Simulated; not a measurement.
# Bands by layer and vacuum level of bilayer ZnGa2S4, part 2 of 5

How far below the vacuum do the levels of bilayer ZnGa2S4 lie, and where along the normal do they sit?

DFT, LDA, plane-wave PAW, default files, scalar-relativistic.

So far. Step 2 (The crystal that the slab is cut from): At this lattice the functional leaves a pressure of -5.4 GPa, which narrows the bands against the functional's own equilibrium. At the Fermi level the DOS is 0.28 states/eV a cell, a small value.

### 3. Relaxation

System of this step: ZnGa2S4. The cell holds 14 atoms: 8 S, 4 Ga and 2 Zn. Its edges and angles: a = 3.731 Å, b = 3.731 Å, c = 36.233 Å, α = 90.0°, β = 90.0°, γ = 120.0°. It derives from ZnGa2S4. How the cell was made: sheets cut from a layered crystal; 2 sheets. Regions: L1, 1 atom (1 S); L2, 1 atom (1 Ga); L3, 1 atom (1 S); rest, 11 atoms (3 Ga, 6 S and 2 Zn). Vacuum lies along c.

The cut or typed positions aren't at rest, and spectra shift with geometry, so the relaxation comes first. A dipole correction cancels the field between unlike faces. A dispersion term is on, which sets the spacing of the sheets. Its parameters are those fitted for PBE, a rough choice beside LDA, which binds strongly by itself.

Contents of input.yaml:

```yaml
crystal:
  lattice:
    - [3.731118445, 0.0, 0.0]
    - [-1.865559222, 3.231243358, 0.0]
    - [0.0, 0.0, 36.2327285451]
  atoms:
    - { symbol: S, position: [0.0, 0.0, 0.793004825] }
    - { symbol: Ga, position: [0.666666667, 0.333333333, 0.766730065] }
    - { symbol: S, position: [0.666666667, 0.333333333, 0.703894471] }
    - { symbol: Ga, position: [0.333333333, 0.666666667, 0.664091802] }
    - { symbol: S, position: [0.0, 0.0, 0.631868557] }
    - { symbol: Zn, position: [0.0, 0.0, 0.56014999] }
    - { symbol: S, position: [0.333333333, 0.666666667, 0.541067131] }
    - { symbol: S, position: [0.0, 0.0, 0.458932869] }
    - { symbol: Ga, position: [0.333333333, 0.666666667, 0.432658109] }
    - { symbol: S, position: [0.333333333, 0.666666667, 0.369822515] }
    - { symbol: Ga, position: [0.666666667, 0.333333333, 0.330019846] }
    - { symbol: S, position: [0.0, 0.0, 0.297796601] }
    - { symbol: Zn, position: [0.0, 0.0, 0.226078034] }
    - { symbol: S, position: [0.666666667, 0.333333333, 0.206995175] }
kpoints:
  mp_grid: { grid: [12, 12, 1] }
scf:
  occupations: { method: fermi_dirac, width: 0.05 }
  n_extra_bands: 12
hamiltonian:
  xc: lda
  pseudopotentials: { kind: paw }
  dispersion: d3bj
output:
  forces: true
  write_potential: true
  volumetric_format: []
efield:
  axis: 3
  dipole_correction: true
relax:
  f_tol: 0.03
  max_steps: 45
```

The run is started by

```
$ dft run input.yaml --threads 8 --pin off --max-ram 20480MiB --backend cpu --events-out ev --progress --plain --runs-dir out
```

Numbers of over 12 decimals in the logs are rounded to 6 here.

The program printed:

```text
Warning: the engine holds no damping parameters fitted to this dispersion correction and functional, so the run takes those fitted to pbe (hamiltonian.dispersion, under Limitations)
[...]
Crystal: 14 atoms, lattice volume = 436.827 Å³
Basis set: ecut = 420 eV, 8605 PW (Γ)
Bands: 74, of which v1, the nominal top of the filled ones, is band 62 counted from 1 (61 counted from 0)
Symmetry: 6 space group operations
[...]
k-points: 19 of 144 (time reversal used)
[...]
SCF iter   1: F=—  HF=-28288.549740 eV  |F-HF|=—  |Δ(HF+E_count)|=         —  Δρ=5.92e-3  dr2=1.89e0  ethr=1.77e-3  p=0.131 e·Å  D=5.45e-2 V/Å  ΔV_dip=-1.97 eV  dr2_dipole=2.30e0  V_vac-E_F(+/−)=4.68/6.65 eV  ⟨swp⟩=7.9  Hψ=6023  notcnv=0  defer=26
efield: sawtooth ramp at fractional position 0.9500 (placed from the atoms, in the widest stretch of the axis that holds none; the zero of the levels goes with the place), width 0.1000; the density the first Hamiltonian is built on has a dipole p = 0.131 e·Å; the dipole correction subtracts the counter field D = 5.45e-2 V/Å, which shifts the + side's vacuum level by -1.97 eV against the − side's; the planar-averaged density in the ramp window peaks in size at 2.0e-5 e/Å³
[...]
SCF iter   2: F=—  HF=-28309.118864 eV  |F-HF|=—  |Δ(HF+E_count)|=    2.06e1  Δρ=7.38e-2  dr2=1.97e3  ethr=1.52e-3  p=0.663 e·Å  D=2.75e-1 V/Å  ΔV_dip=-9.95 eV  dr2_dipole=2.68e3  V_vac-E_F(+/−)=0.36/10.31 eV  ⟨swp⟩=6.5  Hψ=2916  notcnv=0  defer=56  recentre
[...]
SCF iter  10: F=-28288.393457 eV  HF=-28288.393463 eV  |F-HF|=6.05e-6  |Δ(HF+E_count)|=   3.89e-6  Δρ=2.65e-5  dr2=8.24e-6  ethr=1.81e-8  p=0.193 e·Å  D=7.99e-2 V/Å  ΔV_dip=-2.89 eV  dr2_dipole=7.92e-8  V_vac-E_F(+/−)=4.14/7.04 eV  ⟨swp⟩=11.9  Hψ=14720  notcnv=0
SCF 1 converged in 10 iterations: F = -28288.393457 eV  dr2 = 8.24e-6
[...]
relax step   1: F+E_penalty+E_count = -28288.39345675 eV  Δ(F+E_penalty+E_count) = +0.000e0 eV  max|allowed force component| = 5.840e-1 eV/Å  Δτ_max = 0.0000 Å  (10 SCF iters, dr2 threshold 2.25e-5 eV, accepted)
[...]
iter 1 solved again at ethr=1.49e-4 eV; its pass at ethr=3.10e-3 eV (dr2=1.85e-1 eV) is discarded
SCF iter   1: F=—  HF=-28288.603783 eV  |F-HF|=—  |Δ(HF+E_count)|=         —  Δρ=6.65e-3  dr2=1.85e-1  ethr=1.49e-4  p=0.193 e·Å  D=7.99e-2 V/Å  ΔV_dip=-2.89 eV  dr2_dipole=1.05e-1  V_vac-E_F(+/−)=4.14/7.03 eV  ⟨swp⟩=1.4  Hψ=6108  notcnv=0  defer=68
efield: sawtooth ramp at fractional position 0.9500 (handed on by an earlier solve), width 0.1000; the density the first Hamiltonian is built on has a dipole p = 0.193 e·Å; the dipole correction subtracts the counter field D = 7.99e-2 V/Å, which shifts the + side's vacuum level by -2.89 eV against the − side's; the planar-averaged density in the ramp window peaks in size at 2.0e-6 e/Å³
[...]
SCF iter   2: F=—  HF=-28288.604666 eV  |F-HF|=—  |Δ(HF+E_count)|=   8.83e-4  Δρ=2.25e-3  dr2=2.11e-1  ethr=1.49e-4  p=0.192 e·Å  D=7.93e-2 V/Å  ΔV_dip=-2.87 eV  dr2_dipole=4.90e-2  V_vac-E_F(+/−)=4.03/6.90 eV  ⟨swp⟩=3.1  Hψ=2227  notcnv=0  defer=68
[...]
SCF iter   8: F=-28288.577434 eV  HF=-28288.577435 eV  |F-HF|=1.22e-6  |Δ(HF+E_count)|=   3.64e-6  Δρ=9.98e-6  dr2=1.32e-6  ethr=1.72e-8  p=0.195 e·Å  D=8.09e-2 V/Å  ΔV_dip=-2.93 eV  dr2_dipole=2.25e-7  V_vac-E_F(+/−)=4.11/7.04 eV  ⟨swp⟩=11.8  Hψ=13727  notcnv=0
SCF 2 converged in 8 iterations: F = -28288.577434 eV  dr2 = 1.32e-6
relax step   2: F+E_penalty+E_count = -28288.57743416 eV  Δ(F+E_penalty+E_count) = -1.840e-1 eV  max|allowed force component| = 3.555e-1 eV/Å  Δτ_max = 0.1930 Å  (8 SCF iters, dr2 threshold 2.13e-5 eV, accepted)
SCF iter   1: F=—  HF=-28288.704498 eV  |F-HF|=—  |Δ(HF+E_count)|=         —  Δρ=7.81e-3  dr2=1.55e-1  ethr=1.63e-3  p=0.195 e·Å  D=8.09e-2 V/Å  ΔV_dip=-2.93 eV  dr2_dipole=3.70e-2  V_vac-E_F(+/−)=4.13/7.06 eV  ⟨swp⟩=4.6  Hψ=4709  notcnv=0  defer=54
[...]
SCF iter   8: F=-28288.676616 eV  HF=-28288.676619 eV  |F-HF|=2.56e-6  |Δ(HF+E_count)|=   4.46e-6  Δρ=1.37e-5  dr2=2.43e-6  ethr=6.37e-9  p=0.195 e·Å  D=8.08e-2 V/Å  ΔV_dip=-2.93 eV  dr2_dipole=7.32e-7  V_vac-E_F(+/−)=4.12/7.05 eV  ⟨swp⟩=10.0  Hψ=13277  notcnv=0
SCF 3 converged in 8 iterations: F = -28288.676616 eV  dr2 = 2.43e-6
relax step   3: F+E_penalty+E_count = -28288.67661615 eV  Δ(F+E_penalty+E_count) = -9.918e-2 eV  max|allowed force component| = 1.182e-1 eV/Å  Δτ_max = 0.1928 Å  (8 SCF iters, dr2 threshold 7.90e-6 eV, accepted)
[...]
relax step   4: F+E_penalty+E_count = -28288.75916629 eV  Δ(F+E_penalty+E_count) = -8.255e-2 eV  max|allowed force component| = 1.091e-1 eV/Å  Δτ_max = 0.1903 Å  (9 SCF iters, dr2 threshold 1.54e-6 eV, accepted)
[...]
relax step   5: F+E_penalty+E_count = -28288.79302931 eV  Δ(F+E_penalty+E_count) = -3.386e-2 eV  max|allowed force component| = 1.797e-1 eV/Å  Δτ_max = 0.1908 Å  (9 SCF iters, dr2 threshold 1.31e-6 eV, accepted)
[...]
relax step   6: F+E_penalty+E_count = -28288.78325001 eV  Δ(F+E_penalty+E_count) = +9.779e-3 eV  max|allowed force component| = 3.769e-1 eV/Å  Δτ_max = 0.0811 Å  (6 SCF iters, dr2 threshold 2.75e-5 eV, rejected (line search))
[...]
relax step   7: F+E_penalty+E_count = -28288.79741955 eV  Δ(F+E_penalty+E_count) = -4.390e-3 eV  max|allowed force component| = 7.792e-2 eV/Å  Δτ_max = 0.0406 Å  (8 SCF iters, accepted)
[...]
relax step   8: F+E_penalty+E_count = -28288.79810701 eV  Δ(F+E_penalty+E_count) = -6.875e-4 eV  max|allowed force component| = 4.143e-2 eV/Å  Δτ_max = 0.0101 Å  (6 SCF iters, dr2 threshold 1.14e-6 eV, accepted)
SCF iter   1: F=—  HF=-28288.798137 eV  |F-HF|=—  |Δ(HF+E_count)|=         —  Δρ=2.17e-4  dr2=5.64e-4  ethr=4.35e-6  p=0.201 e·Å  D=8.34e-2 V/Å  ΔV_dip=-3.02 eV  dr2_dipole=2.10e-4  V_vac-E_F(+/−)=4.11/7.13 eV  ⟨swp⟩=2.3  Hψ=2664  notcnv=0  defer=76
[...]
SCF iter   6: F=-28288.798261 eV  HF=-28288.798261 eV  |F-HF|=1.43e-8  |Δ(HF+E_count)|=   2.96e-8  Δρ=2.89e-6  dr2=4.04e-8  ethr=8.06e-11  p=0.201 e·Å  D=8.34e-2 V/Å  ΔV_dip=-3.02 eV  dr2_dipole=1.71e-10  V_vac-E_F(+/−)=4.11/7.14 eV  ⟨swp⟩=10.4  Hψ=11347  notcnv=0
SCF 9 converged in 6 iterations: F = -28288.798261 eV  dr2 = 4.04e-8
relax step   9: F+E_penalty+E_count = -28288.79826080 eV  Δ(F+E_penalty+E_count) = -1.538e-4 eV  max|allowed force component| = 7.921e-3 eV/Å  Δτ_max = 0.0050 Å  (6 SCF iters, accepted)
NSCF: frozen V_eff on 19 k-points
the band table was solved once a step of the walk had ended and its energy, with any forces and stress, was formed, with the checks that follow a solve (7306 applications of the Hamiltonian). They found nothing against the state; the energy, forces and stress were not computed again (output.eigenvalues in the input reference)
WARN: The output density's exchange-correlation potential varies sharply where the density is thin. Do not read a vacuum level from v_tot or v_xc, or from such a field of the output density. On a cell that repeats whose density bears no net charge and no dipole along the vacuum's axis use v_es (v_loc + v_h of the components); under efield.dipole_correction with no amplitude use v_es + v_field, which holds any externa [...]
SCF converged after 6 iterations
Free energy (F): -28288.798261 eV
[...]
Internal energy: -28288.782650 eV  (E = F + TS)
E sigma→0 (E₀):  -28288.790455 eV
Entropy (-TS):   -0.015611 eV (-1.115 meV/atom)
Fermi energy:    2.336696 eV
Dipole field:    D = 0.083386 V/Å  (p = 0.201298 e·Å, saw-weighted, corrected)
Work function:   Φ+ = 4.1144 eV   Φ− = 7.1357 eV
Levels:          The Fermi level and band energies are counted from a zero that moves with the ramp; work functions are not
[...]
--- Forces (eV/Å), atoms counted from 1 ---
  atom   1  S     -0.00000000     0.00000000     0.00022657
  atom   2  Ga     0.00000000    -0.00000000     0.00117385
  atom   3  S      0.00000000     0.00000000    -0.00031568
  atom   4  Ga    -0.00000000     0.00000000     0.00007469
  atom   5  S      0.00000000    -0.00000000     0.00003612
  atom   6  Zn     0.00000000    -0.00000000    -0.00194085
  atom   7  S     -0.00000000     0.00000000     0.00201290
  atom   8  S      0.00000000    -0.00000000    -0.00056470
  atom   9  Ga     0.00000000     0.00000000     0.00616002
  atom  10  S      0.00000000    -0.00000000    -0.00771510
  atom  11  Ga     0.00000000    -0.00000000     0.00398698
  atom  12  S      0.00000000     0.00000000    -0.00116299
  atom  13  Zn     0.00000000     0.00000000    -0.00132610
  atom  14  S      0.00000000    -0.00000000     0.00223094
  max |Σ_I F_I| component: 2.88e-3 eV/Å
--- Band table (eV; the first three rows and the last of 19) ---
  k-point 0: bands = [... 58 lower, 1.9610, 2.1096, 2.1096, 2.6765, 2.6765, 2.7111, 3.2469, 3.6323, ... 8 higher]
  k-point 1: bands = [... 58 lower, 1.9005, 1.9915, 2.2119, 2.2947, 2.5585, 3.0885, 3.4337, 3.8979, ... 8 higher]
  k-point 2: bands = [... 58 lower, 1.5054, 1.6932, 1.9286, 2.2613, 2.8625, 3.3972, 3.7081, 4.1190, ... 8 higher]
  k-point 18: bands = [... 58 lower, 0.2372, 0.8102, 1.2138, 2.0015, 3.3683, 4.1172, 4.2142, 5.1652, ... 8 higher]
--- Relaxed structure (9 steps of the walk, 8 accepted, 0 SCFs on fresh bases) ---
  F+E_penalty+E_count = -28288.79826080 eV   max|allowed force component| = 7.921e-3 eV/Å
  atoms:
    - { symbol: S, position: [0, 0, 0.774158] }
    - { symbol: Ga, position: [0.666667, 0.333333, 0.749005] }
    - { symbol: S, position: [0.666667, 0.333333, 0.688298] }
    - { symbol: Ga, position: [0.333333, 0.666667, 0.650083] }
    - { symbol: S, position: [0, 0, 0.619911] }
    - { symbol: Zn, position: [0, 0, 0.553132] }
    - { symbol: S, position: [0.333333, 0.666667, 0.537098] }
    - { symbol: S, position: [0, 0, 0.464660] }
    - { symbol: Ga, position: [0.333333, 0.666667, 0.440876] }
    - { symbol: S, position: [0.333333, 0.666667, 0.379589] }
    - { symbol: Ga, position: [0.666667, 0.333333, 0.342189] }
    - { symbol: S, position: [0, 0, 0.311620] }
    - { symbol: Zn, position: [0, 0, 0.244471] }
    - { symbol: S, position: [0.666667, 0.333333, 0.228020] }
```

Run time: 85 s. Hardware: 8 threads of Arm Neoverse V2, shared host; peak memory 1.7 GiB.

Step by step:

```
step  energy less that of the first step (eV)  largest force component (eV/Å)
   1                                   0.0000                          0.5840
   2                                  -0.1840                          0.3555
   3                                  -0.2832                          0.1182
   4                                  -0.3657                          0.1091
   5                                  -0.3996                          0.1797
   6                                  -0.3898                          0.3769
   7                                  -0.4040                          0.0779
   8                                  -0.4047                          0.0414
   9                                  -0.4048                          0.0079
```

Relaxation step 6 was tried and not accepted.

Forces are held to the 6 operations that the run works with; a distortion that breaks them can't arise in this run.

The atoms that moved most (Å):

```
atom     dx     dy      dz  length
 S14  0.000  0.000   0.762   0.762
  S1  0.000  0.000  -0.683   0.683
Zn13  0.000  0.000   0.666   0.666
 Ga2  0.000  0.000  -0.642   0.642
  S3  0.000  0.000  -0.565   0.565
 Ga4  0.000  0.000  -0.508   0.508
 S12  0.000  0.000   0.501   0.501
Ga11  0.000  0.000   0.441   0.441
```

The relaxed structure:

```cif
data_structure
_symmetry_space_group_name_H-M 'P 1'
_symmetry_Int_Tables_number 1
_cell_length_a 3.7311
_cell_length_b 3.7311
_cell_length_c 36.2327
_cell_angle_alpha 90.000
_cell_angle_beta 90.000
_cell_angle_gamma 120.000
_cell_volume 436.83
loop_
_atom_site_label
_atom_site_type_symbol
_atom_site_fract_x
_atom_site_fract_y
_atom_site_fract_z
_atom_site_occupancy
S1 S 0.00000 0.00000 0.77416 1
Ga2 Ga 0.66667 0.33333 0.74900 1
S3 S 0.66667 0.33333 0.68830 1
Ga4 Ga 0.33333 0.66667 0.65008 1
S5 S 0.00000 0.00000 0.61991 1
Zn6 Zn 0.00000 0.00000 0.55313 1
S7 S 0.33333 0.66667 0.53710 1
S8 S 0.00000 0.00000 0.46466 1
Ga9 Ga 0.33333 0.66667 0.44088 1
S10 S 0.33333 0.66667 0.37959 1
Ga11 Ga 0.66667 0.33333 0.34219 1
S12 S 0.00000 0.00000 0.31162 1
Zn13 Zn 0.00000 0.00000 0.24447 1
S14 S 0.66667 0.33333 0.22802 1
```

Numbers from this step:

```
free energy               : -28288.7983 eV
energy at zero smearing   : -28288.7905 eV
smearing term TS          : 0.01561 eV
Fermi energy              : 2.337 eV
symmetry operations       : 6
work function, upper face : 4.114 eV
work function, lower face : 7.135 eV
```

Moves this large partly reflect the lattice, which isn't this functional's own: the parent crystal stands at -5.4 GPa.

### 4. Bands by layer

This is the main run. States are solved along the surface zone's path and weighed by where they lie along the normal, since photoemission sees the top layers.

Contents of input.yaml:

```yaml
crystal:
  lattice:
    - [3.7311184451, -3.0e-10, 0.0]
    - [-1.8655592223, 3.2312433581, 0.0]
    - [0.0, 0.0, 36.2327285451]
  atoms:
    - { symbol: S, position: [0.0, 0.0, 0.7741581874] }
    - { symbol: Ga, position: [0.6666666667, 0.3333333333, 0.7490047266] }
    - { symbol: S, position: [0.6666666667, 0.3333333333, 0.6882981305] }
    - { symbol: Ga, position: [0.3333333333, 0.6666666667, 0.6500833866] }
    - { symbol: S, position: [0.0, 0.0, 0.6199114548] }
    - { symbol: Zn, position: [0.0, 0.0, 0.5531318266] }
    - { symbol: S, position: [0.3333333333, 0.6666666667, 0.5370980116] }
    - { symbol: S, position: [0.0, 0.0, 0.4646597243] }
    - { symbol: Ga, position: [0.3333333333, 0.6666666667, 0.440875809] }
    - { symbol: S, position: [0.3333333333, 0.6666666667, 0.3795888544] }
    - { symbol: Ga, position: [0.6666666667, 0.3333333333, 0.3421889152] }
    - { symbol: S, position: [0.0, 0.0, 0.3116199451] }
    - { symbol: Zn, position: [0.0, 0.0, 0.2444706987] }
    - { symbol: S, position: [0.6666666667, 0.3333333333, 0.2280203193] }
kpoints:
  mp_grid: { grid: [12, 12, 1] }
scf:
  occupations: { method: fermi_dirac, width: 0.05 }
  n_extra_bands: 15
hamiltonian:
  xc: lda
  pseudopotentials: { kind: paw }
output:
  forces: true
  write_potential: true
  volumetric_format: []
  dos:
    projected: true
    de: 0.05
    e_range: [-30, 12]
    method: { smearing: { sigma: 0.15, scheme: gaussian } }
  eigenstates:
    kpoints:
      - [0.33333333, 0.33333333, 0.0]
      - [0.3125, 0.3125, 0.0]
      - [0.29166667, 0.29166667, 0.0]
      - [0.27083333, 0.27083333, 0.0]
      - [0.25, 0.25, 0.0]
      - [0.22916667, 0.22916667, 0.0]
      # [... 30 more points ...]
      - [0.375, 0.25, 0.0]
      - [0.35416667, 0.29166667, 0.0]
    e_range: [-8.0, 4.0]
    unfold:
      supercell_matrix: [[1, 0, 0], [0, 1, 0], [0, 0, 1]]
      layers:
        axis: 3
        edges: [0.117623, 0.280621, 0.445581, 0.556597, 0.71865, 0.884554]
efield:
  axis: 3
  dipole_correction: true
```

The program printed:

```text
[...]
Crystal: 14 atoms, lattice volume = 436.827 Å³
Basis set: ecut = 420 eV, 8605 PW (Γ)
Bands: 77, of which v1, the nominal top of the filled ones, is band 62 counted from 1 (61 counted from 0)
Symmetry: 6 space group operations
[...]
k-points: 19 of 144 (time reversal used)
[...]
SCF iter   1: F=—  HF=-28285.016588 eV  |F-HF|=—  |Δ(HF+E_count)|=         —  Δρ=5.84e-3  dr2=2.60e0  ethr=1.77e-3  p=0.118 e·Å  D=4.88e-2 V/Å  ΔV_dip=-1.77 eV  dr2_dipole=2.69e0  V_vac-E_F(+/−)=4.80/6.57 eV  ⟨swp⟩=7.8  Hψ=6386  notcnv=0  defer=50
[...]
SCF iter  17: F=-28284.817225 eV  HF=-28284.817225 eV  |F-HF|=4.44e-10  |Δ(HF+E_count)|=   7.68e-9  Δρ=4.46e-7  dr2=1.11e-9  ethr=8.06e-11  p=0.201 e·Å  D=8.34e-2 V/Å  ΔV_dip=-3.02 eV  dr2_dipole=7.49e-12  V_vac-E_F(+/−)=4.11/7.14 eV  ⟨swp⟩=20.0  Hψ=12616  notcnv=0
SCF 1 converged in 17 iterations: F = -28284.817225 eV  dr2 = 1.11e-9
[...]
efield: sawtooth ramp at fractional position 0.9511 (kept from the solve that this one continues, or follows in the run), width 0.1000; the density the first Hamiltonian is built on has a dipole p = 0.201 e·Å; the dipole correction subtracts the counter field D = 8.34e-2 V/Å, which shifts the + side's vacuum level by -3.02 eV against the − side's; the planar-averaged density in the ramp window peaks in size at 4.3e-6 e/Å³
[...]
SCF converged after 17 iterations
Free energy (F): -28284.817225 eV
[...]
Internal energy: -28284.801614 eV  (E = F + TS)
E sigma→0 (E₀):  -28284.809419 eV
Entropy (-TS):   -0.015611 eV (-1.115 meV/atom)
Fermi energy:    2.340010 eV
Dipole field:    D = 0.083370 V/Å  (p = 0.201261 e·Å, saw-weighted, corrected)
Work function:   Φ+ = 4.1144 eV   Φ− = 7.1351 eV
[...]
--- Forces (eV/Å), atoms counted from 1 ---
  atom   1  S     -0.00000000    -0.00000000     0.09816078
  atom   2  Ga     0.00000000     0.00000000     0.08528129
  atom   3  S      0.00000000    -0.00000000     0.00405540
  atom   4  Ga     0.00000000    -0.00000000     0.01431469
  atom   5  S      0.00000000     0.00000000     0.01755540
  atom   6  Zn     0.00000000     0.00000000    -0.01084557
  atom   7  S     -0.00000000    -0.00000000    -0.00456338
  atom   8  S      0.00000000     0.00000000    -0.00045760
  atom   9  Ga     0.00000000    -0.00000000     0.01172165
  atom  10  S      0.00000000     0.00000000    -0.02229204
  atom  11  Ga    -0.00000000     0.00000000     0.00162050
  atom  12  S      0.00000000    -0.00000000    -0.00175232
  atom  13  Zn     0.00000000    -0.00000000    -0.09209111
  atom  14  S      0.00000000     0.00000000    -0.09788671
  max |Σ_I F_I| component: 2.82e-3 eV/Å
--- Band table (eV; the first three rows and the last of 19) ---
  k-point 0: bands = [... 58 lower, 1.9643, 2.1129, 2.1129, 2.6798, 2.6798, 2.7144, 3.2502, 3.6356, ... 11 higher]
  k-point 1: bands = [... 58 lower, 1.9038, 1.9948, 2.2152, 2.2981, 2.5618, 3.0918, 3.4370, 3.9011, ... 11 higher]
  k-point 2: bands = [... 58 lower, 1.5087, 1.6964, 1.9320, 2.2646, 2.8659, 3.4005, 3.7114, 4.1223, ... 11 higher]
  k-point 18: bands = [... 58 lower, 0.2405, 0.8134, 1.2171, 2.0048, 3.3716, 4.1204, 4.2175, 5.1685, ... 11 higher]
```

Wall time 42 s (8 threads); peak memory 2.4 GiB; 5.4 min of CPU time.

Numbers from this step:

- free energy: -28284.8172 eV
- energy at zero smearing: -28284.8094 eV
- Fermi energy: 2.340 eV
- share of occupied states in no projected shell: 0.0061 of the occupied states in the window
- DOS at the Fermi level: 1.853 states/eV/cell

A(k,E), total over k along the path and E. Zero: Fermi level.

Ten even steps from '0' (0.4 eV⁻¹) to '9' (10.9 eV⁻¹), each cell a mean:
```
111111223345654331111111111211
111122122233333221111111110111
000111221222222211110000001100
222111111111111111000111111122
000111222211111111111000012100
000111111112222111221122221110
000000000123432211111122110000
000111111234444222111222111000
000001123432223333222111100000
111111122221112222222222221111
111223333233442123222222222111
222233333345555422233333332222
223333333345665443211111122222
333332223453334554443222223333
443322334333233334443333222344
232234433321112233334444432232
223333333210000122234444443222
555543332221111223222344566655
999877665544444556666777789999
777778877766666677887766666777
111233333333333333333222211111
111122111111111111122111111111
```
Columns: k along the path (Å⁻¹) from 0 to 2.66; rows upwards: E (eV) from -7.7 to 3.7.

(Continued in part 3 of 5.)

[Logs are printed without paths, hosts, clocks, repeated set-up lines and the standing remarks that a program may print on its own settings, such as how far it seeks lower states.]

[Hosts, paths, dates, database ids (printed as entryN), source tags and the programs' standing remarks are cut or masked in the printed files.]

[Maps of the electrostatic potential energy from the program leave out the sawtooth potential of an applied field or a dipole correction, so their vacuum need not be flat; work functions include it.]
